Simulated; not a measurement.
# AgCl (Chlorargyrite, Fm-3m): a volume series of phonon spectra, part 2 of 4

Aim: how the vibrations of AgCl (Chlorargyrite) shift with volume, and the expansion that follows.

Experimental results on record:
- volume expansion coefficient 98.7 1e-6/K near room temperature (given in “Descriptors for thermal expansion in solids”, 2017, arXiv:1701.03966)
- heat capacity C_P per formula unit 53 J/mol/K near room temperature (given in “High-Throughput Prediction of Finite-Temperature Properties using the Quasi-Harmonic Approximation”, 2016, arXiv:1603.06924)

DFT PBE, scalar-relativistic, plane waves, PAW.

So far. Step 2 (A first coarse run): The start is under 3.9 GPa at this level and looks like an insulator or semiconductor on this mesh. Step 4 (Relaxing to small residual forces and stress): The residual pressure is -0.0019 GPa, small enough for phonons.

The database entry behind the starting cell differs from later determinations by our own check (an axis about 1.4 % short against later determinations), so it need not match the best structure at ambient conditions.

### 5. Lattice dynamics at this volume, V/V0 1

Phonons at this volume give one point of F(V, T); meshes stay fixed along the series.

Contents of input.yaml:

```yaml
crystal:
  lattice:
    - [0.0, 2.8058183315, 2.8058183315]
    - [2.8058183315, 0.0, 2.8058183315]
    - [2.8058183315, 2.8058183315, 0.0]
  atoms:
    - { symbol: Ag, position: [0.0, 0.0, 0.0] }
    - { symbol: Cl, position: [0.5, 0.5, 0.5] }
kpoints:
  mp_grid: { grid: [8, 8, 8] }
hamiltonian:
  xc: pbe
scf:
  occupations: { method: fixed }
output:
  eigenvalues: true
phonons:
  method: dfpt
  dielectric: true
  rigid_motions: translations
  qmesh: [4, 4, 4]
  temperatures: { t_max: 1000, t_step: 50 }
  qpath:
    path:
      - [[0.0, 0.0, 0.0], [0.5, 0.0, 0.5], [0.625, 0.25, 0.625]]
      - [[0.375, 0.375, 0.75], [0.0, 0.0, 0.0], [0.5, 0.5, 0.5], [0.5, 0.25, 0.75], [0.5, 0.0, 0.5]]
    npoints: 10
```

On the command line:

```bash
> dft run input.yaml --threads 2 --pin off --max-ram 5120MiB --backend cpu --events-out ev --progress --plain --runs-dir out
```

Numbers of over 12 decimals in the logs are rounded to 6 here.

What it wrote:

```text
[...]
Crystal: 2 atoms, lattice volume = 44.178 Å³
Basis set: ecut = 420 eV, 869 PW (Γ), exchange–correlation on 54×54×54 points (8 copies of the dense FFT grid, shifted against one another)
Bands: 17, of which v1, the nominal top of the filled ones, is band 13 counted from 1 (12 counted from 0)
Symmetry: 48 space group operations
k-points: 59 of 512 (irreducible under 8 space group operations, time reversal used)
[...]
SCF iter   1: F=—  HF=-8670.897789 eV  |F-HF|=—  |Δ(HF+E_count)|=         —  Δρ=4.16e-4  dr2=3.78e-5  ethr=1.77e-3  ⟨swp⟩=4.9  Hψ=4158  notcnv=0  defer=101
[...]
SCF iter   7: F=-8670.898581 eV  HF=-8670.898581 eV  |F-HF|=7.28e-12  |Δ(HF+E_count)|=   1.52e-9  Δρ=2.21e-7  dr2=1.54e-11  ethr=1.00e-12  ⟨swp⟩=8.1  Hψ=5618  notcnv=0
SCF 1 converged in 7 iterations: F = -8670.898581 eV  dr2 = 1.54e-11
[...]
DFPT response loops at Γ: preconditioner auto → none (the input reference at scf.mixing.eps_inf says where Resta's filter doesn't serve); β = 0.50; Broyden in place of MSR1
── the response to a field inside a basis, on 8×8×8 k-points: an SCF that follows is theirs, and a resumed run solves both again ──
Bands: 14, of which v1, the nominal top of the filled ones, is band 13 counted from 1 (12 counted from 0)
k-points: 60 of 512 (irreducible under 12 space group operations)
[...]
Eigensolver: Dense (60 Hₖ)
SCF iter   1: F=—  HF=-8670.895053 eV  |F-HF|=—  |Δ(HF+E_count)|=         —  Δρ=4.04e-4  dr2=7.88e-6  ethr=1.00e-1
[...]
SCF iter   4: F=-8670.895070 eV  HF=-8670.895070 eV  |F-HF|=4.09e-9  |Δ(HF+E_count)|=   3.09e-7  Δρ=1.05e-5  dr2=2.44e-8  ethr=7.08e-9
SCF 1 converged in 4 iterations: F = -8670.895070 eV  dr2 = 2.44e-8
[...]
NSCF: frozen V_eff on 29 k-points
[...]
DFPT response loops at q = (0, 0, 0.25) (fractional): preconditioner auto → Resta (q_TF=auto, 2.498 Å⁻¹)  ε∞=8.1 (no band partly filled); β = 1.00, the filter's whole step (`scf.mixing.beta` (0.50) is not read by the response loops at its default; to damp them type it under 1.00, their step now; it binds the ground state too); Broyden in place of MSR1
[...]
SCF converged after 7 iterations
Free energy (F): -8670.898581 eV
[...]
Internal energy: -8670.898581 eV  (E = F + TS)
E sigma→0 (E₀):  -8670.898581 eV
Fermi energy:    7.518392 eV
[...]
--- Band table (eV; the first three rows and the last of 59) ---
  k-point 0: bands = [... 9 lower, 5.2517, 5.3439, 5.3439, 5.3439, 8.4413, 18.2380, 18.2380, 18.2380]
  k-point 1: bands = [... 9 lower, 5.2627, 5.4841, 6.0542, 6.0542, 9.1319, 16.9527, 17.9199, 17.9199]
  k-point 2: bands = [... 9 lower, 5.3776, 5.6223, 6.7702, 6.7702, 10.4231, 15.3087, 16.6509, 16.6509]
  k-point 58: bands = [... 9 lower, 5.6348, 5.6457, 5.6575, 6.4179, 11.6654, 15.3774, 15.3774, 15.4847]
--- Phonons (Γ-DFPT): 2 representative perturbations + reference, on 59 of 512 k-points (Σ response iterations 6) ---
  k mesh reduced under 8 symmetry operations, with k and −k counted as one. Each operation leaves every solved perturbation unchanged. A smaller set is not considered because the run solves the response to a homogeneous field
  ASR residual: 1.809e-4 → 0.000e0 eV/Å²; symmetrization residual: 7.700e-6 eV/Å²
  ASR residual per site (eV/Å²): 1.81e-4 2.55e-5
  Γ frequencies (cm⁻¹): 0.00 0.00 0.00 92.00 92.00 92.00
  ε∞ (high-frequency dielectric tensor):
        4.981414    -0.000000    -0.000000
       -0.000000     4.981414    -0.000000
       -0.000000    -0.000000     4.981414
  ε⁰ (static dielectric tensor: ions relaxed, cell fixed):
       15.443245    -0.000000     0.000000
       -0.000000    15.443245    -0.000000
        0.000000    -0.000000    15.443245
  ε⁰ − ε∞ (ionic part):
       10.461831    -0.000000     0.000000
       -0.000000    10.461831    -0.000000
        0.000000    -0.000000    10.461831
  softest optical mode at Γ: 92.00 cm⁻¹; the repairs (sum rule, projections) moved no ω² at Γ by more than (0.90 cm⁻¹)²
  Born effective charges Z* (e; rows j = field, columns β = displacement):
    site 0:
         1.45649   -0.00000    0.00000
         0.00000    1.45649    0.00000
         0.00000    0.00000    1.45649
    site 1:
        -1.45649    0.00000   -0.00000
        -0.00000   -1.45649   -0.00000
        -0.00000   -0.00000   -1.45649
  Z* charge neutrality: 5.051e-4 e pre-enforcement
  solved inside a basis spanned on kpoints, on 8×8×8 k-points, its susceptibility summed on 12×12×12: ε∞ is read to err by 1.2e-2, Z* by 2.0e-2 e (field_mesh: kpoints solves on kpoints); Z* is corrected for what the basis lacks
  optical modes at Γ without the LO–TO term, one row a degenerate level:
      ω (cm⁻¹)  modes    IR ((D/Å)²/amu)
         92.00      3             5.5028
  optical modes at Γ + LO–TO along q̂ = [1.0000, 0.0000, 0.0000]:
      ω (cm⁻¹)  modes    IR ((D/Å)²/amu)
         92.00      2             3.6686
        161.99      1             1.8343
  optical modes at Γ + LO–TO along q̂ = [0.0000, 1.0000, 0.0000]:
      ω (cm⁻¹)  modes    IR ((D/Å)²/amu)
         92.00      2             3.6686
        161.99      1             1.8343
  optical modes at Γ + LO–TO along q̂ = [0.0000, 0.0000, 1.0000]:
      ω (cm⁻¹)  modes    IR ((D/Å)²/amu)
         92.00      2             3.6686
        161.99      1             1.8343
--- Phonons (arbitrary-q DFPT): 8 irreducible q on the 4×4×4 mesh ---
  q = [0.0000, 0.0000, 0.0000] (star 1, of the zone-centre solve; hermiticity 1.85e-5, symmetrization 1.12e-12): -0.00 -0.00 0.00 92.00 92.00 92.00
  q = [0.0000, 0.0000, 0.2500] (star 8, 2 solved perturbations on 288 of 512 k-point pairs; hermiticity 3.51e-6, symmetrization 5.37e-12): 24.98 24.98 68.43 75.30 75.30 170.18
[...]
q = [0.0000, 0.2500, 0.2500] (star 6, 4 solved perturbations in 528 linear systems a pass and spin channel, the states on 164 of 512 k-point pairs; hermiticity 6.35e-6, symmetrization 7.25e-13): 25.54 25.54 72.15 111.97 111.97 148.89
[...]
sum rule: each row above includes the acoustic sum rule's correction from the zone centre's row sums; it moved no ω² by more than (0.68 cm⁻¹)²
  mesh force constants: q→R imaginary residual 4.89e-18; ASR residual 1.809e-4 → 0.000e0 eV/Å²; symmetrization residual 6.661e-16 eV/Å²
  interpolated dispersion: 63 rows × 6 modes
  density of states and harmonic sums: on the 20×20×20 q-mesh, interpolated from the force constants of a 4×4×4 supercell (with the dipole–dipole term)
  largest difference from the sums on the solved wave vectors: F 1.21e-3 eV, S 6.56e-6 and C_V 4.00e-6 eV/K
  zero-point energy: 0.031637 eV/cell   skipped modes (ω ≤ 0): 3   left out of the sums: 6.25e-5 of the cell's modes: C_V's classical limit lies that fraction below 3 k_B per atom; for a crystal, a wire or a layer, F and S can be off by more, and a phonons.interpolated_qmesh denser along its periods is the remedy for the sampling
```

Elapsed: 3.4 min, on 2 threads of Arm Neoverse V1, shared host; peak memory 1.1 GiB.

This step gave:

| Item | Value |
| --- | --- |
| Γ frequencies | 0, 0, 0, 92, 92, 92 cm⁻¹ (negative: imaginary) |
| lowest frequency on the path | 0 cm⁻¹ |
| zero-point energy | 0.03164 eV/cell |
| point group | m-3m |
| highest frequency | 178.5 cm⁻¹ |
| Debye temperature from the second moment | 180 K |

LO-TO term included. The phonon branches at the labelled points (cm⁻¹):

| point | branch 1 | branch 2 | branch 3 | branch 4 | branch 5 | branch 6 |
| --- | --- | --- | --- | --- | --- | --- |
| Γ | 0 | 0 | 0 | 92 | 92 | 162 |
| halfway | 26 | 26 | 72 | 112 | 112 | 149 |
| X | 34 | 34 | 51 | 129 | 129 | 166 |
| halfway | 36 | 45 | 50 | 123 | 135 | 163 |
| U | 40 | 47 | 63 | 103 | 148 | 157 |
| jump to K | 40 | 47 | 63 | 103 | 148 | 157 |
| halfway | 25 | 31 | 55 | 75 | 116 | 162 |
| Γ | 0 | 0 | 0 | 92 | 92 | 162 |
| halfway | 25 | 25 | 68 | 75 | 75 | 170 |
| L | 16 | 16 | 54 | 54 | 93 | 178 |
| halfway | 40 | 49 | 77 | 80 | 112 | 170 |
| W | 44 | 44 | 67 | 118 | 149 | 149 |
| halfway | 37 | 49 | 52 | 124 | 135 | 161 |
| X | 34 | 34 | 51 | 129 | 129 | 166 |

The phonon branches as a text plot (rows in cm⁻¹):

```
    175 |                                    *********
    167 |           ***                   ***         **       **
    160 |***      **   **** **************              *   ***
    152 |   ******         *                             ***
    145 |                ** *                            * *
    138 |              **    **                         *   **
    130 |         *****                                       ***
    123 |        *     *       *                       *    ***
    115 |      **       *       *                     *  ***
    108 |    **          *       *
    100 |   *             *       **                 *  *
     93 |***                        ******     ******
     86 |                  *        *     *   *      * *
     78 |                   ***** **       ***      * **
     71 |      ***         **               **       *  ***
     63 |    **   **     **      *            *    **      **
     56 |   *       *   *    **** **       *   *****         *
     48 |            ******               *         *****  ******
     41 |               *******     *              * ********* *
     33 |  *     *******     ****        *          *         ***
     26 |    ****              ***          ****  **
     19 | * *                     ****  * **    ***
     11 |  *                        **   *
      4 |**                          ****
         Γ           X  U|K            Γ         L        W     X
```

Tetrahedra on 20 20 20, mean over bins of 2 cm⁻¹. Phonon density of states against wavenumber; read off at these points:

| wavenumber (cm⁻¹) | phonon density of states (1/cm⁻¹/cell) |
| --- | --- |
| 1.0 | 2.0e-5 |
| 7.0 | 9.1e-4 |
| 13.0 | 0.00362 |
| 19.0 | 0.0121 |
| 25.0 | 0.0400 |
| 31.0 | 0.0571 |
| 37.0 | 0.0856 |
| 39.0 | 0.0892 |
| 43.0 | 0.0543 |
| 49.0 | 0.0931 |
| 51.0 | 0.0605 |
| 57.0 | 0.0366 |
| 63.0 | 0.0389 |
| 69.0 | 0.0565 |
| 73.0 | 0.0640 |
| 75.0 | 0.0358 |
| 81.0 | 0.0648 |
| 87.0 | 0.0282 |
| 93.0 | 0.0305 |
| 99.0 | 0.0258 |
| 105.0 | 0.0251 |
| 111.0 | 0.0255 |
| 117.0 | 0.0255 |
| 123.0 | 0.0233 |
| 129.0 | 0.0224 |
| 137.0 | 0.0181 |
| 143.0 | 0.0136 |
| 149.0 | 0.00226 |
| 155.0 | 0.0181 |
| 161.0 | 0.0919 |
| 167.0 | 0.0385 |
| 173.0 | 0.0260 |
| 179.0 | 9.6e-4 |

Harmonic. Thermo, by row:

| T (K) | F_vib (meV/atom) | S (J/mol-atom/K) | C_V (J/mol-atom/K) |
| --- | --- | --- | --- |
| 0 | 15.82 | 0 | 0 |
| 50 | 13.2 | 12.8 | 15.73 |
| 100 | 2.95 | 25.92 | 21.54 |
| 150 | -12.98 | 35.04 | 23.28 |
| 200 | -32.98 | 41.85 | 23.97 |
| 250 | -56.11 | 47.24 | 24.31 |
| 300 | -81.78 | 51.69 | 24.5 |
| 350 | -109.6 | 55.48 | 24.62 |
| 400 | -139.2 | 58.77 | 24.69 |
| 450 | -170.4 | 61.68 | 24.74 |
| 500 | -203.1 | 64.29 | 24.78 |
| 550 | -237 | 66.65 | 24.81 |
| 600 | -272.1 | 68.81 | 24.83 |
| 650 | -308.3 | 70.8 | 24.85 |
| 700 | -345.5 | 72.64 | 24.86 |
| 750 | -383.6 | 74.36 | 24.87 |
| 800 | -422.5 | 75.96 | 24.88 |
| 850 | -462.3 | 77.47 | 24.89 |
| 900 | -502.8 | 78.89 | 24.89 |
| 950 | -544 | 80.24 | 24.9 |
| 1000 | -585.9 | 81.52 | 24.9 |

The modes has structure finer than the step of the table below, so its rows give means over 5 cm⁻¹, whole bins alone (the curve runs from -10 to 194 cm⁻¹). Peaks (cm⁻¹: height): Ag 37.4: 0.0653, 48.9: 0.0665, 70.7: 0.0419, 82.2: 0.0390; Cl 34.8: 0.0216, 106.6: 0.0252, 161.6: 0.0698.

Phonopy on the run's constants, 17x17x17 mesh, Gaussian sigma 2.0 cm⁻¹. Modes against wavenumber; means over each step; values in 1/cm⁻¹/cell:

| wavenumber (cm⁻¹) | Ag | Cl |
| --- | --- | --- |
| -5 | 1.0e-5 | 4.6e-6 |
| 0 | 7.8e-5 | 2.8e-5 |
| 5 | 4.5e-4 | 1.5e-4 |
| 10 | 0.00161 | 5.8e-4 |
| 15 | 0.00415 | 0.00306 |
| 20 | 0.00956 | 0.00830 |
| 25 | 0.0204 | 0.0130 |
| 30 | 0.0372 | 0.0194 |
| 35 | 0.0581 | 0.0210 |
| 40 | 0.0618 | 0.0159 |
| 45 | 0.0562 | 0.00892 |
| 50 | 0.0607 | 0.00516 |
| 55 | 0.0390 | 0.00489 |
| 60 | 0.0262 | 0.0104 |
| 65 | 0.0323 | 0.0133 |
| 70 | 0.0407 | 0.0126 |
| 75 | 0.0330 | 0.0111 |
| 80 | 0.0342 | 0.0123 |
| 85 | 0.0262 | 0.0139 |
| 90 | 0.0171 | 0.0218 |
| 95 | 0.00704 | 0.0197 |
| 100 | 0.00351 | 0.0173 |
| 105 | 0.00403 | 0.0233 |
| 110 | 0.00330 | 0.0234 |
| 115 | 0.00272 | 0.0211 |
| 120 | 0.00257 | 0.0212 |
| 125 | 0.00259 | 0.0227 |
| 130 | 0.00205 | 0.0192 |
| 135 | 0.00167 | 0.0179 |
| 140 | 0.00119 | 0.0143 |
| 145 | 7.8e-4 | 0.0106 |
| 150 | 4.7e-4 | 0.00724 |
| 155 | 0.00123 | 0.0210 |
| 160 | 0.00332 | 0.0579 |
| 165 | 0.00297 | 0.0523 |
| 170 | 0.00123 | 0.0312 |
| 175 | 4.4e-4 | 0.0196 |
| 180 | 4.7e-5 | 0.00414 |
| 185 | 0 | 4.7e-5 |
| 190 | 0 | 0 |

Born charge (rows field, columns displacement) (e), principal values of the symmetric part by kind of site:

| atom | atoms with these values | low | middle | high | mean |
| --- | --- | --- | --- | --- | --- |
| Ag1 | 1 | 1.46 | 1.46 | 1.46 | 1.46 |
| Cl2 | 1 | -1.46 | -1.46 | -1.46 | -1.46 |

In full for Cl2:

```
-1.46  0.00  0.00
 0.00 -1.46  0.00
 0.00  0.00 -1.46
```

ε∞:

```
4.98 0.00 0.00
0.00 4.98 0.00
0.00 0.00 4.98
```

No LO-TO term. The modes at Γ (shares of kinetic energy by element, %):

| mode | frequency (cm⁻¹) | symmetry | Ag % | Cl % |
| --- | --- | --- | --- | --- |
| 1 | 0.0 | T1u | 75 | 25 |
| 2 | 0.0 | T1u | 75 | 25 |
| 3 | 0.0 | T1u | 75 | 25 |
| 4 | 92.0 | T1u | 25 | 75 |
| 5 | 92.0 | T1u | 25 | 75 |
| 6 | 92.0 | T1u | 25 | 75 |

Displacements in mode 4 (92.0 cm⁻¹), the largest set to 1:
```
Ag1  0.05 -0.04 -0.33
Cl2 -0.14  0.13  1.00
```

No mode is imaginary beyond numerical noise at the solved wavevectors.

### 6. Single point at a scaled cell, V/V0 1.015

Symmetry fixes every atom, so a single point at the scaled cell gives the energy and pressure of this member.

The cell differs from the one that the last finished run ended in (a 3.968 → 3.988 Å, b 3.968 → 3.988 Å, c 3.968 → 3.988 Å).

input.yaml, the sections that differ from step 5:

```yaml
crystal:
  lattice:
    - [0.0, 2.8197778565, 2.8197778565]
    - [2.8197778565, 0.0, 2.8197778565]
    - [2.8197778565, 2.8197778565, 0.0]
  atoms:
    - { symbol: Ag, position: [0.0, 0.0, 0.0] }
    - { symbol: Cl, position: [0.5, 0.5, 0.5] }
output:
  forces: true
  stress: true
  eigenvalues: true
  write_density: true
  write_potential: true
  elf: true
  volumetric_format: npy
# kpoints, hamiltonian, scf: as in step 5
# phonons: removed
```

What it wrote:

```text
[...]
Crystal: 2 atoms, lattice volume = 44.841 Å³
Basis set: ecut = 420 eV, 893 PW (Γ), exchange–correlation on 54×54×54 points (8 copies of the dense FFT grid, shifted against one another)
Bands: 17, of which v1, the nominal top of the filled ones, is band 13 counted from 1 (12 counted from 0)
Symmetry: 48 space group operations
[...]
k-points: 29 of 512
[...]
SCF iter   1: F=—  HF=-8670.896539 eV  |F-HF|=—  |Δ(HF+E_count)|=         —  Δρ=3.64e-4  dr2=2.55e-5  ethr=1.77e-3  ⟨swp⟩=4.9  Hψ=2043  notcnv=0  defer=47
[...]
SCF iter   6: F=-8670.897307 eV  HF=-8670.897307 eV  |F-HF|=6.91e-11  |Δ(HF+E_count)|=  5.98e-10  Δρ=1.71e-6  dr2=1.00e-9  ethr=2.36e-11  ⟨swp⟩=8.3  Hψ=3350  notcnv=0
SCF 1 converged in 6 iterations: F = -8670.897307 eV  dr2 = 1.00e-9
[...]
SCF converged after 6 iterations
Free energy (F): -8670.897307 eV
[...]
Internal energy: -8670.897307 eV  (E = F + TS)
E sigma→0 (E₀):  -8670.897307 eV
Fermi energy:    7.277185 eV
[...]
--- Stress (GPa, compression-positive) ---
       -0.601456      -0.000000       0.000000
        0.000000      -0.601456       0.000000
        0.000000       0.000000      -0.601456
  P = ⅓ Tr σ = -0.6015 GPa (-6.015 kbar)
--- Band table (eV; the first three rows and the last of 29) ---
  k-point 0: bands = [... 9 lower, 5.0640, 5.1625, 5.1625, 5.1625, 8.2064, 18.0058, 18.0058, 18.0058]
  k-point 1: bands = [... 9 lower, 5.0740, 5.2911, 5.8524, 5.8524, 8.8880, 16.7204, 17.6785, 17.6785]
  k-point 2: bands = [... 9 lower, 5.1846, 5.4241, 6.5502, 6.5502, 10.1682, 15.0692, 16.4133, 16.4133]
  k-point 28: bands = [... 9 lower, 5.4360, 5.4386, 5.4541, 6.2075, 11.4050, 15.1326, 15.1326, 15.2351]
```

It took 0.98 s on 2 threads; peak memory 0.29 GiB; 1.8 s of CPU time.

Numbers from this step:

```
pressure          : -0.6015 GPa
gap on the k-mesh : 0.9292 eV
volume per atom   : 22.42 Å³
```

Electrostatic potential energy in the ac plane of the conventional cell at fractional y = 0.000, with atoms of Ag and Cl within 0.2 Å of it. With pseudopotentials it is smooth inside the atoms' cores, unlike the true potential.

Ten even steps from '_' (-43 eV) to '@' (12 eV), each cell a mean:
```
::--**%%@@%%--____..**@@@@##==::
==++##@@@@@@##----++%%@@@@%%**==
##%%@@@@@@@@@@%%%%@@@@@@@@@@%%##
@@@@@@@@@@@@@@@@@@@@@@@@@@@@@@@@
@@@@@@@@@@@@@@%%%%@@@@@@@@@@@@@@
**##@@@@@@@@##**++**%%@@@@@@%%**
..--##@@@@%%++--::==**@@@@@@++..
__..**@@@@##==::..::++%%@@%%--__
__..**@@@@##==::::--**%%@@%%--__
--++%%@@@@%%**====++##@@@@@@##--
%%@@@@@@@@@@%%####%%@@@@@@@@@@%%
@@@@@@@@@@@@@@@@@@@@@@@@@@@@@@@@
%%@@@@@@@@@@@@@@@@@@@@@@@@@@@@%%
++**%%@@@@@@%%****##@@@@@@@@##**
::==**@@@@@@++....--##@@@@%%++--
..::++%%@@%%--____..**@@@@##==::
```
Columns run along a (5.6 Å; values clipped at the 3rd and 97th percentile), rows up along c (5.6 Å), edges of the conventional cell, whose origin can differ from the input's. Atoms in or near the plane, at fractional coordinates: Ag at (0.00, 0.00), Ag at (0.50, 0.50), Cl at (0.50, 0.00), Cl at (0.00, 0.50).

Valence density in the ac plane of the conventional cell at fractional y = 0.000, with atoms of Ag and Cl within 0.2 Å of it. It is the smooth field of the valence electrons, not physical close to the nuclei.

Values in e/Å³, 16 rows by 16 columns, each cell a mean:
```
15  8  2  0  0  1  1  1  1  2  1  0  0  1  4 13
 5  3  1  0  0  0  1  1  2  1  1  0  0  0  2  4
 1  1  0  0  0  0  0  1  1  0  0  0  0  0  0  1
 0  0  0  0  0  0  0  0  0  0  0  0  0  0  0  0
 0  0  0  0  0  0  0  0  0  0  0  0  0  0  0  0
 1  1  0  0  0  0  1  2  2  1  0  0  0  0  1  1
 2  2  1  0  0  1  3  8 10  5  1  0  0  0  1  2
 0  2  1  0  0  1  5 15 19 10  2  0  0  1  2  1
 1  2  1  0  0  1  4 13 15  8  2  0  0  1  1  1
 2  1  1  0  0  0  2  4  5  3  1  0  0  0  1  1
 1  0  0  0  0  0  0  1  1  1  0  0  0  0  0  1
 0  0  0  0  0  0  0  0  0  0  0  0  0  0  0  0
 0  0  0  0  0  0  0  0  0  0  0  0  0  0  0  0
 2  1  0  0  0  0  1  1  1  1  0  0  0  0  1  2
10  5  1  0  0  0  1  2  2  2  1  0  0  1  3  8
19 10  2  0  0  1  2  1  0  2  1  0  0  1  5 15
```
Columns run along a (5.6 Å), rows up along c (5.6 Å), edges of the conventional cell, whose origin can differ from the input's. Atoms in or near the plane, at fractional coordinates: Ag at (0.00, 0.00), Ag at (0.50, 0.50), Cl at (0.50, 0.00), Cl at (0.00, 0.50).

ELF in the ac plane of the conventional cell at fractional y = 0.000, with atoms of Ag and Cl within 0.2 Å of it. It is the smooth field of the valence electrons, not physical close to the nuclei.

Ten even steps from '0' (0.04) to '9' (0.85), each cell a mean:
```
8641289769951257
6420279999940145
2210147888620012
1100012232100001
6531000111000245
9973012443101699
8995124676312899
4896126897413896
6995125786412897
9994014564202799
8862001222101478
3210000111000122
1100024565310001
4310169999730124
7631289989951246
9741389648961268
```
Columns run along a (5.6 Å), rows up along c (5.6 Å), edges of the conventional cell, whose origin can differ from the input's. Atoms in or near the plane, at fractional coordinates: Ag at (0.00, 0.00), Ag at (0.50, 0.50), Cl at (0.50, 0.00), Cl at (0.00, 0.50).

At this level the gap is 0.93 eV on the k-mesh of the self-consistent run, which can miss the band edges.

(Part 2 of 4 ends here.)

[Logs are printed without paths, hosts, clocks, repeated set-up lines and the standing remarks that a program may print on its own settings, such as how far it seeks lower states.]

[Hosts, paths, dates, database ids (printed as entryN), source tags and the programs' standing remarks are cut or masked in the printed files.]

[A step with changed settings may run another functional than the one named; its input shows which.]


